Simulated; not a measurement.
# What other settings do to the phonons of SnSe (Fm-3m)

Which inputs matter for the phonons of SnSe (Fm-3m), and which break the run?

Program: an electronic-structure code. Level of theory: DFT LDA, scalar-relativistic, plane waves, norm-conserving pseudopotentials. Results are calculated unless marked as measured.

In doubt: the program warns that the response may not be converged on this k-mesh (step 2), which bears on the force constants and all frequencies.

## Step 1: The structure

Symmetry: Fm-3m, No. 225, cubic system. The conventional cell has a = 5.898 Å, b = 5.898 Å, c = 5.898 Å, α = 90.00°, β = 90.00°, γ = 90.00°. Nearest to Sn lie 6 Se at 2.95 Å. Nearest to Se lie 6 Sn at 2.95 Å. Farther neighbours and most contacts between anions are not listed.

## Step 2: Zone-centre response

The cell comes from relaxations at this level that are not shown. The zone centre comes first: it holds the modes that light can see, as far as symmetry allows. The response to a homogeneous field gives the Born charges and the dielectric tensor.

The input, input.yaml:

```yaml
crystal:
  lattice:
    - [0.0, 2.9489335389, 2.9489335389]
    - [2.9489335389, 0.0, 2.9489335389]
    - [2.9489335389, 2.9489335389, 0.0]
  atoms:
    - { symbol: Sn, position: [0.0, 0.0, 0.0] }
    - { symbol: Se, position: [0.5, 0.5, 0.5] }
kpoints:
  mp_grid: { grid: [12, 12, 12] }
hamiltonian:
  xc: lda
  pseudopotentials: { kind: nc }
scf:
  occupations: { method: fixed }
output:
  eigenvalues: true
phonons:
  method: dfpt
  dielectric: true
  rigid_motions: translations
```

Started as:

```sh
$ dft run input.yaml --threads 4 --pin off --max-ram 7168MiB --backend cpu --events-out ev --progress --plain --runs-dir out
```

What it wrote:

```text
Engine: dft, aarch64-unknown-linux-gnu
Pseudopotentials: kind: nc
Pseudopotential: Sn, nc, valence charge 14, recommended cutoff 979.609905 eV (normal), Sn.nc.paw (PseudoDojo's, or run here from an input of PseudoDojo's: the run reads no file of this project's for it)
Pseudopotential: Se, nc, valence charge 16, recommended cutoff 1170.089609 eV (normal), Se.nc.paw (PseudoDojo's, or run here from an input of PseudoDojo's: the run reads no file of this project's for it)
Functional definition: SPW92
  exchange = slater_x
  correlation = pw_c
Crystal: 2 atoms, lattice volume = 51.289 Å³
Basis set: ecut = 1170.089609 eV, 4645 PW (Γ), exchange–correlation on 96×96×96 points (8 copies of the dense FFT grid, shifted against one another)
Bands: 19, of which v1, the nominal top of the filled ones, is band 15 counted from 1 (14 counted from 0)
Symmetry: 48 space group operations
k-points: 163 of 1728 (irreducible under 8 space group operations, time reversal used)
Non-local potential: Sn, projectors of the file, l = 0: 2, l = 1: 2, l = 2: 2
Non-local potential: Se, projectors of the file, l = 0: 2, l = 1: 2, l = 2: 2
Initial density: superposition of atomic densities (chi_scale 0.1, normalization cell, long waves kept (reshape's long-wave potential 0.00 eV rms))
Initial wavefunctions: pseudopotential atomic-orbital guess
Functional: x = slater, c = lda
SCF iter   1: F=—  HF=-5436.866251 eV  |F-HF|=—  |Δ(HF+E_count)|=         —  Δρ=3.27e-2  dr2=6.21e-1  ethr=3.10e-3  ⟨swp⟩=5.0  Hψ=12649  notcnv=0  defer=291
preconditioner: auto → none  [insulator: Δε(μ)=0.273 eV  Ē_g=17.950 eV  n_scr=14 (ndim 8)  ℏωp=23.2 eV  f_vac=0.000  ε∞_Penn≈2.7]
SCF iter   2: F=—  HF=-5436.645635 eV  |F-HF|=—  |Δ(HF+E_count)|=   2.21e-1  Δρ=1.13e-2  dr2=9.50e-2  ethr=2.07e-3  ⟨swp⟩=4.0  Hψ=7610  notcnv=0  defer=281
SCF iter   3: F=—  HF=-5436.620503 eV  |F-HF|=—  |Δ(HF+E_count)|=   2.51e-2  Δρ=5.37e-3  dr2=9.47e-3  ethr=3.17e-4  ⟨swp⟩=3.0  Hψ=4244  notcnv=0  defer=310
SCF iter   4: F=—  HF=-5436.617718 eV  |F-HF|=—  |Δ(HF+E_count)|=   2.78e-3  Δρ=1.02e-3  dr2=3.08e-4  ethr=3.16e-5  ⟨swp⟩=2.0  Hψ=4269  notcnv=0  defer=309
SCF iter   5: F=—  HF=-5436.617672 eV  |F-HF|=—  |Δ(HF+E_count)|=   4.56e-5  Δρ=1.53e-4  dr2=4.29e-6  ethr=1.03e-6  ⟨swp⟩=3.0  Hψ=5869  notcnv=0  defer=307
SCF iter   6: F=—  HF=-5436.617676 eV  |F-HF|=—  |Δ(HF+E_count)|=   4.04e-6  Δρ=1.55e-5  dr2=4.05e-8  ethr=1.43e-8  ⟨swp⟩=2.6  Hψ=5423  notcnv=0  defer=305
SCF iter   7: F=—  HF=-5436.617547 eV  |F-HF|=—  |Δ(HF+E_count)|=   1.30e-4  Δρ=2.86e-6  dr2=1.62e-9  ethr=1.35e-10  ⟨swp⟩=2.4  Hψ=5471  notcnv=0  defer=286
SCF iter   8: F=-5436.617547 eV  HF=-5436.617547 eV  |F-HF|=4.55e-12  |Δ(HF+E_count)|=  1.88e-10  Δρ=1.12e-7  dr2=3.84e-12  ethr=1.00e-12  ⟨swp⟩=11.2  Hψ=21987  notcnv=0
SCF 1 converged in 8 iterations: F = -5436.617547 eV  dr2 = 3.84e-12
NSCF: frozen V_eff on 163 k-points
NSCF: frozen V_eff on 163 k-points
[...]
DFPT response loops at Γ: preconditioner auto → none (the input reference at scf.mixing.eps_inf says where Resta's filter doesn't serve); β = 0.50; Broyden in place of MSR1
── the response to a field inside a basis, on 18×18×18 k-points: an SCF that follows is theirs, and a resumed run solves both again ──
Bands: 16, of which v1, the nominal top of the filled ones, is band 15 counted from 1 (14 counted from 0)
k-points: 570 of 5832 (irreducible under 12 space group operations)
Initial density: handed on by an earlier stage of this run
Initial wavefunctions: pseudopotential atomic-orbital guess (no wavefunctions were taken with the density)
Eigensolver: Dense (570 Hₖ)
SCF iter   1: F=—  HF=-5436.609648 eV  |F-HF|=—  |Δ(HF+E_count)|=         —  Δρ=1.16e-4  dr2=3.80e-6  ethr=1.00e-1
preconditioner: auto → none  [insulator: Δε(μ)=0.150 eV  Ē_g=15.492 eV  n_scr=14 (ndim 8)  ℏωp=23.2 eV  f_vac=0.009  ε∞_Penn≈3.2]
SCF iter   2: F=—  HF=-5436.609648 eV  |F-HF|=—  |Δ(HF+E_count)|=   4.58e-7  Δρ=5.62e-5  dr2=7.39e-7  ethr=1.27e-8
SCF iter   3: F=—  HF=-5436.609648 eV  |F-HF|=—  |Δ(HF+E_count)|=   2.36e-8  Δρ=2.58e-5  dr2=1.13e-7  ethr=2.46e-9
SCF iter   4: F=-5436.609648 eV  HF=-5436.609648 eV  |F-HF|=3.87e-10  |Δ(HF+E_count)|=   1.77e-8  Δρ=3.20e-6  dr2=9.42e-10  ethr=3.78e-10
SCF 1 converged in 4 iterations: F = -5436.609648 eV  dr2 = 9.42e-10
DFPT response loops at Γ: preconditioner auto → Resta (q_TF=auto, 2.495 Å⁻¹)  ε∞=20.0 (no band partly filled); β = 1.00, the filter's whole step (`scf.mixing.beta` (0.50) is not read by the response loops at its default; to damp them type it under 1.00, their step now; it binds the ground state too); Broyden in place of MSR1
WARN: field response: inside a basis, on 18×18×18 points, no mesh in reach settles it: take ε∞, Z* and everything formed from them with what they may err, as stated (eps_inf_uncertainty, zstar_uncertainty_e), and compare with field_mesh: kpoints on a denser kpoints.mp_grid
WARN: field response: ε∞ stands inside a basis, on 18×18×18 points; the force constants stand on the 12×12×12 k-mesh, whose period is 3.61 times the interband length at k = (0.0000, 0.0833, -0.4167), direct gap 0.325 eV, under 14: take them and everything formed from them as unconverged, and compare with a denser kpoints.mp_grid
SCF converged after 8 iterations
Free energy (F): -5436.617547 eV
Harris-Foulkes:  -5436.617547 eV  (|F-HF|=4.55e-12)
Internal energy: -5436.617547 eV  (E = F + TS)
E sigma→0 (E₀):  -5436.617547 eV
Fermi energy:    10.067159 eV
--- Per-component energies (eV) ---
  E_band       = -450.154763
  E_kinetic    = 3405.447199
  E_local      = -3909.333391  (includes V_loc(G=0)·N_el)
  E_nonlocal   = -1990.487375
  E_hartree    = 1423.463210
  E_xc         = -1239.905370
  E_vxc        = -802.707513  (∫ρ·V_xc dr)
  E_ewald      = -3125.801819
  E_smearing   = -0.000000  (= −TS)
  E_closure    = -0.000000  (closes the sum)
  Σ components = -5436.617547   (vs F -5436.617547, Δ=0.00e0)
--- Band table (eV; the first three rows and the last of 163) ---
  k-point 0: bands = [... 11 lower, 5.0549, 7.7566, 7.7566, 7.7566, 14.5383, 14.5383, 14.5383, 15.9067]
  k-point 1: bands = [... 11 lower, 4.7134, 7.7654, 7.7654, 8.0318, 14.0433, 14.1271, 14.1271, 15.8999]
  k-point 2: bands = [... 11 lower, 3.9685, 7.7946, 7.7946, 8.5785, 13.1413, 13.3199, 13.3199, 15.9220]
  k-point 162: bands = [... 11 lower, 2.8942, 5.0110, 5.0110, 9.2971, 11.5432, 14.9359, 14.9359, 17.4856]
--- Phonons (Γ-DFPT): 2 representative perturbations + reference, on 163 of 1728 k-points (Σ response iterations 7) ---
  k mesh reduced under 8 symmetry operations, with k and −k counted as one. Each operation leaves every solved perturbation unchanged. A smaller set is not considered because the run solves the response to a homogeneous field
  ASR residual: 4.183e-5 → 0.000e0 eV/Å²; symmetrization residual: 1.914e-5 eV/Å²
  ASR residual per site (eV/Å²): 4.18e-5 6.67e-7
  Γ frequencies (cm⁻¹): 0.00 0.00 0.00 44.07 44.07 44.07
  ε∞ (high-frequency dielectric tensor):
      148.386655     0.000000     0.000000
        0.000000   148.386655     0.000000
        0.000000     0.000000   148.386655
  ε⁰ (static dielectric tensor: ions relaxed, cell fixed):
      568.277730    -0.000000    -0.000000
       -0.000000   568.277730    -0.000000
       -0.000000    -0.000000   568.277730
  ε⁰ − ε∞ (ionic part):
      419.891076    -0.000000    -0.000000
       -0.000000   419.891076    -0.000000
       -0.000000    -0.000000   419.891076
  softest optical mode at Γ: 44.07 cm⁻¹; the repairs (sum rule, projections) moved no ω² at Γ by more than (0.70 cm⁻¹)²
  Born effective charges Z* (e; rows j = field, columns β = displacement):
    site 0:
         6.34867    0.00000    0.00000
        -0.00000    6.34867    0.00000
        -0.00000   -0.00000    6.34867
    site 1:
        -6.34867   -0.00000   -0.00000
         0.00000   -6.34867   -0.00000
         0.00000    0.00000   -6.34867
  Z* charge neutrality: 5.882e-3 e pre-enforcement
  solved inside a basis spanned on kpoints, on 18×18×18 k-points, which do not settle them: ε∞ is read to err by 7.8e3, Z* by 3.4e2 e (field_mesh: kpoints solves on kpoints); Z* is corrected for what the basis lacks
  optical modes at Γ without the LO–TO term, one row a degenerate level:
      ω (cm⁻¹)  modes    IR ((D/Å)²/amu)
         44.07      3            58.8245
  optical modes at Γ + LO–TO along q̂ = [1.0000, 0.0000, 0.0000]:
      ω (cm⁻¹)  modes    IR ((D/Å)²/amu)
         44.07      2            39.2164
         86.24      1            19.6082
  optical modes at Γ + LO–TO along q̂ = [0.0000, 1.0000, 0.0000]:
      ω (cm⁻¹)  modes    IR ((D/Å)²/amu)
         44.07      2            39.2164
         86.24      1            19.6082
  optical modes at Γ + LO–TO along q̂ = [0.0000, 0.0000, 1.0000]:
      ω (cm⁻¹)  modes    IR ((D/Å)²/amu)
         44.07      2            39.2164
         86.24      1            19.6082
```

Wall time 2.3 min (4 threads of Arm Neoverse V2, shared host); peak memory 2.8 GiB; 9.2 min of CPU time.

The column dr2 measures how far the density is from self-consistency, as an energy; F and HF (Harris–Foulkes) agree once it is small.

Numbers from this step:

- gap on the k-mesh: 0.3173 eV
- volume per atom: 25.64 Å³
- sum-rule residual before enforcement: 4.18e-5 eV/Å²
- miss of the charge sum rule: 0.005882 e
- estimated error of the dielectric tensor: 7825
- estimated error of the Born charges: 337.1 e
- point group: m-3m
- highest optical mode at the zone centre (no LO-TO term): 44.07 cm⁻¹
- lowest optical zone-centre mode: 44.07 cm⁻¹
- mean high-frequency dielectric constant: 148.4
- largest Born charge (third of the trace): 6.349 e
- mean static dielectric constant: 568.3
- top of the zone-centre spectrum with the field: 86.24 cm⁻¹

Without the LO-TO term. Patterns of degenerate modes are one choice out of their space. Modes at Γ, with each element's share of the kinetic energy:

```
mode  frequency (cm⁻¹)  symmetry  Sn %  Se %
   1               0.0  acoustic    60    40
   2               0.0  acoustic    60    40
   3               0.0  acoustic    60    40
   4              44.1       T1u    40    60
   5              44.1       T1u    40    60
   6              44.1       T1u    40    60
```

Displacements in mode 6 (44.1 cm⁻¹), the largest set to 1:
```
Sn1  0.00  0.00 -0.67
Se2  0.00  0.00  1.00
```

Before it was imposed, the acoustic sum rule was missed by 4.2e-5 eV/Å² and the charge sum rule by 0.0059 e. Small misses are needed for a sound result but don't prove that mesh and cutoff are converged. The lowest optical mode is real, 44.1 cm⁻¹.

The log warns of the k mesh: “the force constants stand on the 12×12×12 k-mesh, whose period is 3.61 times the interband length at k = (0.0000, 0.0833, -0.4167), direct gap 0.325 eV, under 14: take them and everything formed from them as unconverged”.

## Step 3: The dispersion

Stability and thermal properties need the whole zone. Linear response on a 2×2×2 q mesh gives force constants as far as a supercell of that size would, and the tensors from the zone-centre run are typed in so that the long-range dipole term is interpolated apart.

input.yaml, the sections that differ from step 2:

```yaml
phonons:
  method: dfpt
  qmesh: [2, 2, 2]
  temperatures: { t_max: 1000, t_step: 50 }
  qpath:
    path:
      - [[0.0, 0.0, 0.0], [0.5, 0.0, 0.5], [0.625, 0.25, 0.625]]
      - [[0.375, 0.375, 0.75], [0.0, 0.0, 0.0], [0.5, 0.5, 0.5], [0.5, 0.25, 0.75], [0.5, 0.0, 0.5]]
    npoints: 10
  non_analytic_term:
    high_frequency_dielectric_tensor: [[148.387, 0.0, 0.0], [0.0, 148.387, 0.0], [0.0, 0.0, 148.387]]
    born_effective_charges:
      - { species: Sn, tensor: [[6.3487, 0.0, 0.0], [0.0, 6.3487, 0.0], [0.0, 0.0, 6.3487]] }
      - { species: Se, tensor: [[-6.3487, 0.0, 0.0], [0.0, -6.3487, 0.0], [0.0, 0.0, -6.3487]] }
    source: "zone-centre run at this cell"
# crystal, kpoints, hamiltonian, scf, output: as in step 2
```

What it wrote:

```text
[...]
Crystal: 2 atoms, lattice volume = 51.289 Å³
Basis set: ecut = 1170.089609 eV, 4645 PW (Γ), exchange–correlation on 96×96×96 points (8 copies of the dense FFT grid, shifted against one another)
Bands: 19, of which v1, the nominal top of the filled ones, is band 15 counted from 1 (14 counted from 0)
Symmetry: 48 space group operations
k-points: 72 of 1728
[...]
SCF iter   1: F=—  HF=-5436.866298 eV  |F-HF|=—  |Δ(HF+E_count)|=         —  Δρ=3.27e-2  dr2=6.21e-1  ethr=3.10e-3  ⟨swp⟩=4.9  Hψ=5579  notcnv=0  defer=123
[...]
SCF iter   8: F=-5436.617547 eV  HF=-5436.617547 eV  |F-HF|=7.28e-12  |Δ(HF+E_count)|=  1.95e-10  Δρ=1.11e-7  dr2=3.68e-12  ethr=1.00e-12  ⟨swp⟩=9.1  Hψ=10608  notcnv=0
SCF 1 converged in 8 iterations: F = -5436.617547 eV  dr2 = 3.68e-12
NSCF: frozen V_eff on 72 k-points
[...]
DFPT response loops at q = (0, 0, 0) (fractional): preconditioner auto → none (the input reference at scf.mixing.eps_inf says where Resta's filter doesn't serve); β = 0.50; Broyden in place of MSR1
[...]
SCF converged after 8 iterations
Free energy (F): -5436.617547 eV
[...]
Internal energy: -5436.617547 eV  (E = F + TS)
E sigma→0 (E₀):  -5436.617547 eV
Fermi energy:    10.067159 eV
[...]
--- Band table (eV; the first three rows and the last of 72) ---
  k-point 0: bands = [... 11 lower, 5.0549, 7.7566, 7.7566, 7.7566, 14.5383, 14.5383, 14.5383, 15.9067]
  k-point 1: bands = [... 11 lower, 4.7134, 7.7654, 7.7654, 8.0318, 14.0433, 14.1271, 14.1271, 15.8999]
  k-point 2: bands = [... 11 lower, 3.9685, 7.7946, 7.7946, 8.5785, 13.1413, 13.3199, 13.3199, 15.9220]
  k-point 71: bands = [... 11 lower, 2.8942, 5.0110, 5.0110, 9.2971, 11.5432, 14.9359, 14.9359, 17.4856]
--- Phonons (Γ-DFPT): 2 representative perturbations + reference (Σ response iterations 5) ---
  ASR residual: 2.157e-4 → 0.000e0 eV/Å²; symmetrization residual: 2.024e-4 eV/Å²
  ASR residual per site (eV/Å²): 1.29e-4 2.16e-4
  Γ frequencies (cm⁻¹): 0.00 0.00 0.00 44.08 44.08 44.08
--- Phonons (arbitrary-q DFPT): 3 irreducible q on the 2×2×2 mesh ---
  q = [0.0000, 0.0000, 0.0000] (star 1, of the zone-centre solve; hermiticity 1.19e-3, symmetrization 5.03e-13): -0.00 0.00 0.00 44.08 44.08 44.08
  q = [0.0000, 0.0000, -0.5000] (star 4, 2 solved perturbations on 476 of 1728 k-point pairs; hermiticity 1.89e-8, symmetrization 9.47e-9, the responses' own estimated error 1.7e-4 eV/Å²): 78.11 78.11 130.53 130.53 137.54 143.47
  q = [0.0000, -0.5000, -0.5000] (star 3, 4 solved perturbations in 886 linear systems a pass and spin channel, the states on 280 of 1728 k-point pairs; hermiticity 4.44e-6, symmetrization 2.70e-7, the responses' own estimated error 2.2e-4 eV/Å²): 48.21 48.21 65.76 76.74 76.74 89.68
  sum rule: each row above includes the acoustic sum rule's correction from the zone centre's row sums; it moved no ω² by more than (0.86 cm⁻¹)²
  mesh force constants: q→R imaginary residual 7.96e-18; ASR residual 2.157e-4 → 0.000e0 eV/Å²; symmetrization residual 1.554e-15 eV/Å²
  interpolated dispersion: 63 rows × 6 modes
  density of states and harmonic sums: on the 18×18×18 q-mesh, interpolated from the force constants of a 2×2×2 supercell (with the dipole–dipole term of supplied tensors)
  largest difference from the sums on the solved wave vectors: F 4.21e-2 eV, S 7.44e-5 and C_V 3.23e-5 eV/K
  zero-point energy: 0.034561 eV/cell   skipped modes (ω ≤ 0): 3   left out of the sums: 8.57e-5 of the cell's modes: C_V's classical limit lies that fraction below 3 k_B per atom; for a crystal, a wire or a layer, F and S can be off by more, and a phonons.interpolated_qmesh denser along its periods is the remedy for the sampling
```

Wall time 2.2 min (4 threads); peak memory 3.5 GiB.

Numbers from this step:

```
sum-rule residual before enforcement                    : 2.16e-4 eV/Å²
lowest frequency on the path                            : 0 cm⁻¹
highest frequency on the path or at a solved wavevector : 143.5 cm⁻¹
mean frequency                                          : 92.9 cm⁻¹
Debye temperature (second moment)                       : 178 K
logarithmic mean frequency                              : 89.7 cm⁻¹
highest optical mode at the zone centre (no LO-TO term) : 44.08 cm⁻¹
lowest optical zone-centre mode                         : 44.08 cm⁻¹
lowest mode on the q mesh (acoustic modes at Γ apart)   : 44.08 cm⁻¹
zero-point energy per atom                              : 17.28 meV
heat capacity at 300 K                                  : 24.51 J/(mol atoms K)
vibrational entropy at 300 K                            : 46.21 J/(mol atoms K)
```

Frequencies (cm⁻¹) solved at each irreducible wavevector; negative means imaginary. Frequencies by wavevector, by row:

| q in reciprocal lattice units | star | mode 1 | mode 2 | mode 3 | mode 4 | mode 5 | mode 6 |
| --- | --- | --- | --- | --- | --- | --- | --- |
| 0 0 0 | 1 | 0 | 0 | 0 | 44.1 | 44.1 | 44.1 |
| 0 0 -0.5 | 4 | 78.1 | 78.1 | 130.5 | 130.5 | 137.5 | 143.5 |
| 0 -0.5 -0.5 | 3 | 48.2 | 48.2 | 65.8 | 76.7 | 76.7 | 89.7 |

Symmetry leaves 3 wavevectors to solve. The lowest mode among them, the acoustic zeros apart, lies at Γ and is real, 44.1 cm⁻¹.

[end of part 1 of 2]

[Logs are printed without paths, hosts, clocks, repeated set-up lines and the standing remarks that a program may print on its own settings, such as how far it seeks lower states.]

[Hosts, paths, dates, database ids (printed as entryN), source tags and the programs' standing remarks are cut or masked in the printed files.]
